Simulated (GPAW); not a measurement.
**Optical response of BaO**

Aim: the dielectric function of BaO, and the optical constants that follow from it. The cell comes from an older database entry, whose edges can differ from later determinations, mostly by under a per cent.

Method: DFT, PBE, plane-wave PAW (GPAW data sets), scalar-relativistic, RPA, optical limit, in GPAW 26.7.0.

The database entry behind the starting cell differs from later determinations by our own check (about 0.7 % short), so it need not match the best structure at ambient conditions.

## Step 1: The starting structure

It takes space group Fm-3m (No. 225, cubic). The conventional cell has a = 5.500 Å, b = 5.500 Å, c = 5.500 Å, α = 90.00°, β = 90.00°, γ = 90.00°. Ba has 6 O at 2.75 Å nearest. Nearest to O lie 6 Ba at 2.75 Å. Farther neighbours and most contacts between anions are not listed.

Coordinates:

```cif
data_structure
_symmetry_space_group_name_H-M 'Fm-3m'
_symmetry_Int_Tables_number 225
_cell_length_a 5.5000
_cell_length_b 5.5000
_cell_length_c 5.5000
_cell_angle_alpha 90.000
_cell_angle_beta 90.000
_cell_angle_gamma 90.000
_cell_volume 166.38
loop_
_atom_site_label
_atom_site_type_symbol
_atom_site_symmetry_multiplicity
_atom_site_Wyckoff_symbol
_atom_site_fract_x
_atom_site_fract_y
_atom_site_fract_z
_atom_site_occupancy
Ba1 Ba 4 a 0.00000 0.00000 0.00000 1
O1 O 4 b 0.50000 0.00000 0.00000 1
```

## Step 2: Ground state

The self-consistent density comes first; it also tells whether there is a gap, which decides the occupations and the need for a Drude term.

This step: DFT, PBE, plane-wave PAW (GPAW data sets), scalar-relativistic, ground state (GPAW 26.7.0).

gs.py

```python
from ase import Atoms
from ase.dft.bandgap import bandgap
from gpaw import GPAW, PW, FermiDirac

atoms = Atoms(['Ba', 'O'],
              cell=[[0.000000000000, 2.750000000000, 2.750000000000],
                    [2.750000000000, 0.000000000000, 2.750000000000],
                    [2.750000000000, 2.750000000000, 0.000000000000]],
              scaled_positions=[[0.000000000000, 0.000000000000, 0.000000000000],
                                [0.500000000000, 0.500000000000, 0.500000000000]],
              pbc=[True, True, True])
atoms.calc = GPAW(mode=PW(500), xc='PBE', kpts={'size': (7, 7, 7), 'gamma': True},
                  occupations=FermiDirac(0.05), maxiter=150, txt='gs.txt')
print('energy (eV)', atoms.get_potential_energy())
print('Fermi level (eV)', atoms.calc.get_fermi_level())
print('valence electrons', atoms.calc.get_number_of_electrons())
print('gap (eV)', bandgap(atoms.calc, output=None)[0])
print('direct gap (eV)', bandgap(atoms.calc, direct=True, output=None)[0])
atoms.calc.write('gs.gpw')
```

Started as:

```console
OMP_NUM_THREADS=1 python gs.py
```

Numbers of over 12 decimals in the logs are rounded to 6 here.

What it wrote:

```text
__  _  _
 | _ |_)|_||  |
 |__||  | ||/\| - 26.7.0

Versions:
  Python: 3.12.14
  ASE:    3.29.0
  Numpy:  2.5.5
  Scipy:  1.18.1
  Libxc:  7.0.0

Input parameters:
  mode=PW(ecut=500.0),
  kpts=MonkhorstPack(size=(7, 7, 7), gamma=True),
  maxiter=150,
  occupations=Occupations(name='fermi-dirac', width=0.05, fixmagmom=False),
  xc=XC(name='PBE')

Diagonalizing LCAO Hamiltonian
Converting LCAO to pw mode

                O

       Ba

Atoms  # Å, Bohr magnetons
|   | symbol |        x |        y |        z |    initial magnetic moments |
| 0 |     Ba | 0.000000 | 0.000000 | 0.000000 | ( 0.0000,  0.0000,  0.0000) |
| 1 |      O | 2.750000 | 2.750000 | 2.750000 | ( 0.0000,  0.0000,  0.0000) |

Unit cell  # Å
| periodic |        x |        y |        z |  lengths |    angles |
|      yes | 0.000000 | 2.750000 | 2.750000 | 3.889087 | 60.000000 |
|      yes | 2.750000 | 0.000000 | 2.750000 | 3.889087 | 60.000000 |
|      yes | 2.750000 | 2.750000 | 0.000000 | 3.889087 | 60.000000 |

Number of symmetries: 48
Symmetry operations  # r_c * U_cc + t_c -> r_c
|    | kind |            matrix            |
|  0 |  σ   |  1, 0, 0,  1, 0,-1,  1,-1, 0 |
|  1 |  C2  |  1, 0, 0,  1,-1, 0,  1, 0,-1 |
|  2 |  E   |  1, 0, 0,  0, 1, 0,  0, 0, 1 |
|  3 |  σ   |  1, 0, 0,  0, 0, 1,  0, 1, 0 |
|  4 |  C4  |  1, 0,-1,  1, 0, 0,  1,-1, 0 |
|  5 |  S6  |  1, 0,-1,  1,-1, 0,  1, 0, 0 |
|  6 |  σ   |  1, 0,-1,  0, 1,-1,  0, 0,-1 |
|  7 |  C3  |  1, 0,-1,  0, 0,-1,  0, 1,-1 |
|  8 |  S6  |  1,-1, 0,  1, 0, 0,  1, 0,-1 |
|  9 |  C4  |  1,-1, 0,  1, 0,-1,  1, 0, 0 |
| 10 |  C3  |  1,-1, 0,  0,-1, 1,  0,-1, 0 |
| 11 |  σ   |  1,-1, 0,  0,-1, 0,  0,-1, 1 |
| 12 |  σ   |  0, 1, 0,  1, 0, 0,  0, 0, 1 |
| 13 |  C4  |  0, 1, 0,  0, 1,-1, -1, 1, 0 |
| 14 |  C3  |  0, 1, 0,  0, 0, 1,  1, 0, 0 |
| 15 |  S6  |  0, 1, 0, -1, 1, 0,  0, 1,-1 |
| 16 |  C2  |  0, 1,-1,  1, 0,-1,  0, 0,-1 |
| 17 |  σ   |  0, 1,-1,  0, 1, 0, -1, 1, 0 |
| 18 |  S4  |  0, 1,-1,  0, 0,-1,  1, 0,-1 |
| 19 |  C4  |  0, 1,-1, -1, 1, 0,  0, 1, 0 |
| 20 |  C3  |  0, 0, 1,  1, 0, 0,  0, 1, 0 |
| 21 |  σ   |  0, 0, 1,  0, 1, 0,  1, 0, 0 |
| 22 |  S6  |  0, 0, 1,  0,-1, 1, -1, 0, 1 |
| 23 |  C4  |  0, 0, 1, -1, 0, 1,  0,-1, 1 |
| 24 |  S4  |  0, 0,-1,  1, 0,-1,  0, 1,-1 |
| 25 |  C3  |  0, 0,-1,  0, 1,-1,  1, 0,-1 |
| 26 |  C2  |  0, 0,-1,  0,-1, 0, -1, 0, 0 |
| 27 |  S6  |  0, 0,-1, -1, 0, 0,  0,-1, 0 |
| 28 |  S4  |  0,-1, 1,  1,-1, 0,  0,-1, 0 |
| 29 |  C4  |  0,-1, 1,  0, 0, 1, -1, 0, 1 |
| 30 |  C2  |  0,-1, 1,  0,-1, 0,  1,-1, 0 |
| 31 |  σ   |  0,-1, 1, -1, 0, 1,  0, 0, 1 |
| 32 |  C3  |  0,-1, 0,  1,-1, 0,  0,-1, 1 |
| 33 |  S6  |  0,-1, 0,  0, 0,-1, -1, 0, 0 |
| 34 |  S4  |  0,-1, 0,  0,-1, 1,  1,-1, 0 |
| 35 |  C2  |  0,-1, 0, -1, 0, 0,  0, 0,-1 |
| 36 |  C2  | -1, 1, 0,  0, 1, 0,  0, 1,-1 |
| 37 |  S6  | -1, 1, 0,  0, 1,-1,  0, 1, 0 |
| 38 |  S4  | -1, 1, 0, -1, 0, 1, -1, 0, 0 |
| 39 |  C3  | -1, 1, 0, -1, 0, 0, -1, 0, 1 |
| 40 |  S6  | -1, 0, 1,  0, 0, 1,  0,-1, 1 |
| 41 |  C2  | -1, 0, 1,  0,-1, 1,  0, 0, 1 |
| 42 |  C3  | -1, 0, 1, -1, 1, 0, -1, 0, 0 |
| 43 |  S4  | -1, 0, 1, -1, 0, 0, -1, 1, 0 |
| 44 |  C2  | -1, 0, 0,  0, 0,-1,  0,-1, 0 |
| 45 |  i   | -1, 0, 0,  0,-1, 0,  0, 0,-1 |
| 46 |  σ   | -1, 0, 0, -1, 1, 0, -1, 0, 1 |
| 47 |  C2  | -1, 0, 0, -1, 0, 1, -1, 1, 0 |

BZ-sampling:
  Number of BZ points: 343
  Number of IBZ points: 20

  Monkhorst-Pack size: [7, 7, 7]
  Monkhorst-Pack shift: [0, 0, 0]

K-points  # in reciprocal-cell coordinates
|     |                                coordinates |     weight |
|   0 | (  0.00000000,   0.00000000,   0.00000000) | 0.00291545 |
|   1 | (  0.14285714,   0.14285714,   0.00000000) | 0.01749271 |
|   2 | (  0.14285714,   0.14285714,   0.14285714) | 0.02332362 |
|   3 | (  0.28571429,   0.14285714,   0.14285714) | 0.03498542 |
|   4 | (  0.28571429,   0.28571429,   0.00000000) | 0.01749271 |
|   5 | (  0.28571429,   0.28571429,   0.14285714) | 0.06997085 |
|   6 | (  0.28571429,   0.28571429,   0.28571429) | 0.02332362 |
|   7 | (  0.42857143,  -0.28571429,  -0.28571429) | 0.03498542 |
|   8 | (  0.42857143,   0.28571429,  -0.42857143) | 0.13994169 |
|   9 | (  0.42857143,   0.28571429,  -0.28571429) | 0.06997085 |
| ... |                                            |            |
|  19 | (  0.42857143,   0.42857143,   0.42857143) | 0.02332362 |

Plane wave coefficients: 1067
Cutoff: 500.0 eV

Spin-components: 1 (collinear spins)
Bands:           9
Projectors:      11
Spin-degeneracy: 2
Datatype:        complex128

Parallelization:
  kpt:    1
  domain: 1
  band:   1

Density:
  Valence electrons: 16.0
  Components: 1
  Grid points: [21 21 21]
  Charge: 0.0  # |e|

Potential:
  Grid points: [21 21 21]

species:
  Ba:
    name:    Barium
    id:
    Z:       56.0
    valence: 10
    core:    46
    charge:  0.0  # [|e|]
    compensation charges:
      type: gauss
      rc: 0.37  # [Å]
      lmax: 2
    cutoffs:
      filter: 2.06  # [Å]
      core: 2.33  # [Å]
    projectors
    | kind |    occ | energy [eV] | rcut [Å] |
    |   5s |  2.000 |     -33.644 |    1.164 |
    |   6s |  2.000 |      -3.229 |    1.164 |
    |   5p |  6.000 |     -18.744 |    1.164 |
    |    p |        |       0.000 |    1.164 |
    |    d |        |       0.000 |    1.164 |
    |    d |        |      27.211 |    1.164 |

    Using partial waves for Ba as LCAO basis

  O:
    name:    Oxygen
    id:
    Z:       8.0
    valence: 6
    core:    2
    charge:  0.0  # [|e|]
    compensation charges:
      type: gauss
      rc: 0.21  # [Å]
      lmax: 2
    cutoffs:
      filter: 1.17  # [Å]
      core: 0.83  # [Å]
    projectors
    | kind |    occ | energy [eV] | rcut [Å] |
    |   2s |  2.000 |     -23.961 |    0.688 |
    |   2p |  4.000 |      -9.029 |    0.598 |
    |    s |        |       3.251 |    0.688 |
    |    p |        |      18.182 |    0.598 |
    |    d |        |       0.000 |    0.619 |

    Using partial waves for O as LCAO basis

Reference energy: -223318.694812  # eV

eigensolver:
  PPCG
  Converge bands: occupied
  niter=2

density mixing:
  MSR1-Mixer
  Pratt-step length: 0.05
  Maximum mixing coefficient: 0.75
  Old densities: 10
  SVD Regularization: 0.005
  Good broyden scale: 1.0
  Trust region scale: 1.0
  Backstep threshold: 4.0
  History deletion threshold: 6.0
  Fourier metric: weight=20.0, sigma=0.015

occupation numbers:
  Fermi-Dirac:
    width: 0.0500  # eV

poisson solver:
  ecut: 4000.0  # eV

xc functional:
  name: PBE with 2 nearest neighbor stencil

convergence criteria:
- Maximum [total energy] change in last 3 cyles: 0.0005 eV / valence electron
- Maximum integral of absolute [dens]ity change: 0.0001 electrons / valence electron
- Maximum integral of absolute [eigenst]ate change: 4e-08 eV^2 / valence electron
maximum number of iterations: 150

SCF iterations
|iter     |      energy | eigst |  dens |
|iter:   1||  -13.320432 | +0.15 |       |
|iter:   2||  -12.780873 | -1.43 | -0.89 |
|iter:   3||  -11.592510 | -0.62 | -0.95 |
|iter:   4||  -11.564909 | -1.58 | -1.38 |
|iter:   5||  -11.569315 | -2.87 | -1.64 |
|iter:   6||  -11.570995c| -3.68 | -2.35 |
|iter:   7||  -11.571040c| -4.99 | -2.93 |
|iter:   8||  -11.571045c| -5.91 | -3.54 |
|iter:   9||  -11.571044c| -6.65 | -4.19c|
|iter:  10||  -11.571045c| -7.79c| -4.94c|

Converged in 10 steps
SCF loop duration: 3.977 s (0.398 s/step)
Energy contributions relative to reference atoms: (reference = -223318.694812)

Energy contributions:
  Kinetic:          13.977892
  Coulomb:         -10.721915
  Zero:             -0.025668
  External:          0.000000
  Xc:              -14.801354
  Entropy:          -0.000000
  Spinorbit:         0.000000
  ----------------------------
  Free energy:     -11.571045
  Extrapolated:    -11.571045

dipole moment: (-33.283636, -33.283636, -33.283636)  # |e|*Ang

Fermi level: 8.429
Eigenvalues  # (at kpt = [0.000, 0.000, 0.000])
| band index |      eig [eV] | occ [0-2] |
|          0 |       -18.486 |     2.000 |
|          1 |        -7.725 |     2.000 |
|          2 |        -2.988 |     2.000 |
|          3 |        -2.988 |     2.000 |
|          4 |        -2.988 |     2.000 |
|          5 |         6.958 |     2.000 |
|          6 |         6.959 |     2.000 |
|          7 |         6.959 |     2.000 |
|          8 |        11.036 |     0.000 |

Gap: 2.067 eV
Transition (v -> c):
  (s=0, k=15, n=7, [0.43, 0.43, -0.14]) -> (s=0, k=16, n=8, [0.43, 0.43, 0.00])
Direct/indirect transitions are different
Direct gap: 2.231 eV
Transition at: (s=0, k=16, n=7, [0.43, 0.43, 0.00])

--- standard output ---
energy (eV) -11.571045
Fermi level (eV) 8.429434
valence electrons 16.0
gap (eV) 2.067200
direct gap (eV) 2.231310
```

Run time: 5.2 s. Hardware: 1 thread of Arm Neoverse V2, shared host; peak memory 0.13 GiB.

Read-outs, printed or worked out from the files:

```
energy                 : -11.57 eV
Fermi energy           : 8.429 eV
gap on the k-mesh      : 2.067 eV
direct gap on the mesh : 2.231 eV
electrons              : 16
```

There is a gap, 2.07 eV on this mesh (points off the mesh can give less), so no carriers' term is needed.

## Step 3: Bands for the response

The response needs many more empty bands than the density does.

This step: DFT, PBE, plane-wave PAW (GPAW data sets), scalar-relativistic, bands at fixed density (GPAW 26.7.0).

nscf.py

```python
from ase.dft.bandgap import bandgap
from gpaw import GPAW, FermiDirac

calc = GPAW('gs.gpw').fixed_density(kpts={'size': (11, 11, 11), 'gamma': True}, nbands=36, convergence={'bands': 30},
                                    occupations=FermiDirac(0.001), txt='nscf.txt')
print('gap (eV)', bandgap(calc, output=None)[0])
print('direct gap (eV)', bandgap(calc, direct=True, output=None)[0])
print('top band over the Fermi level (eV)', min(calc.get_eigenvalues(kpt=k)[29] for k in range(len(calc.get_ibz_k_points()))) - calc.get_fermi_level())
calc.write('full.gpw', mode='all')
```

Started as:

```console
OMP_NUM_THREADS=1 python nscf.py
```

What it wrote:

```text
Diagonalizing LCAO Hamiltonian
Converting LCAO to pw mode
convergence criteria:
- Maximum integral of absolute [eigenst]ate change: 4e-08 eV^2 / valence electron
maximum number of iterations: 150

SCF iterations
|iter     |      energy | eigst |  dens |
|iter:   1||             | +3.43 |       |
|iter:   2||             | +1.94 |       |
|iter:   3||             | +0.21 |       |
|iter:   4||             | -0.87 |       |
|iter:   5||             | -2.17 |       |
|iter:   6||             | -3.14 |       |
|iter:   7||             | -4.32 |       |
|iter:   8||             | -5.41 |       |
|iter:   9||             | -6.54 |       |
|iter:  10||             | -7.22 |       |
|iter:  11||             | -7.73c|       |
SCF steps: 11
  __  _  _
 | _ |_)|_||  |
 |__||  | ||/\| - 26.7.0

Versions:
  Python: 3.12.14
  ASE:    3.29.0
  Numpy:  2.5.5
  Scipy:  1.18.1
  Libxc:  7.0.0

Input parameters:
  mode=PW(ecut=500.0),
  convergence={'bands': 30},
  gpts=array([21, 21, 21]),
  kpts=MonkhorstPack(size=(11, 11, 11), gamma=True),
  maxiter=150,
  nbands=36,
  occupations=Occupations(name='fermi-dirac', width=0.001, fixmagmom=False),
  parallel={},
  xc=XC(name='PBE')

--- standard output ---
gap (eV) 1.979294
direct gap (eV) 2.067425
top band over the Fermi level (eV) 27.114595
```

Elapsed: 40 s, on 1 thread; peak memory 0.19 GiB.

Read-outs, printed or worked out from the files:

```
gap on the k-mesh      : 1.979 eV
direct gap on the mesh : 2.067 eV
```

(Continued in part 2 of 2.)

[Machine, clock and banner lines and Python warnings are left out of the logs.]

[Logs are printed without paths, hosts, clocks, repeated set-up lines and the standing remarks that a program may print on its own settings, such as how far it seeks lower states.]

[Hosts, paths, dates, database ids (printed as entryN), source tags and the programs' standing remarks are cut or masked in the printed files.]
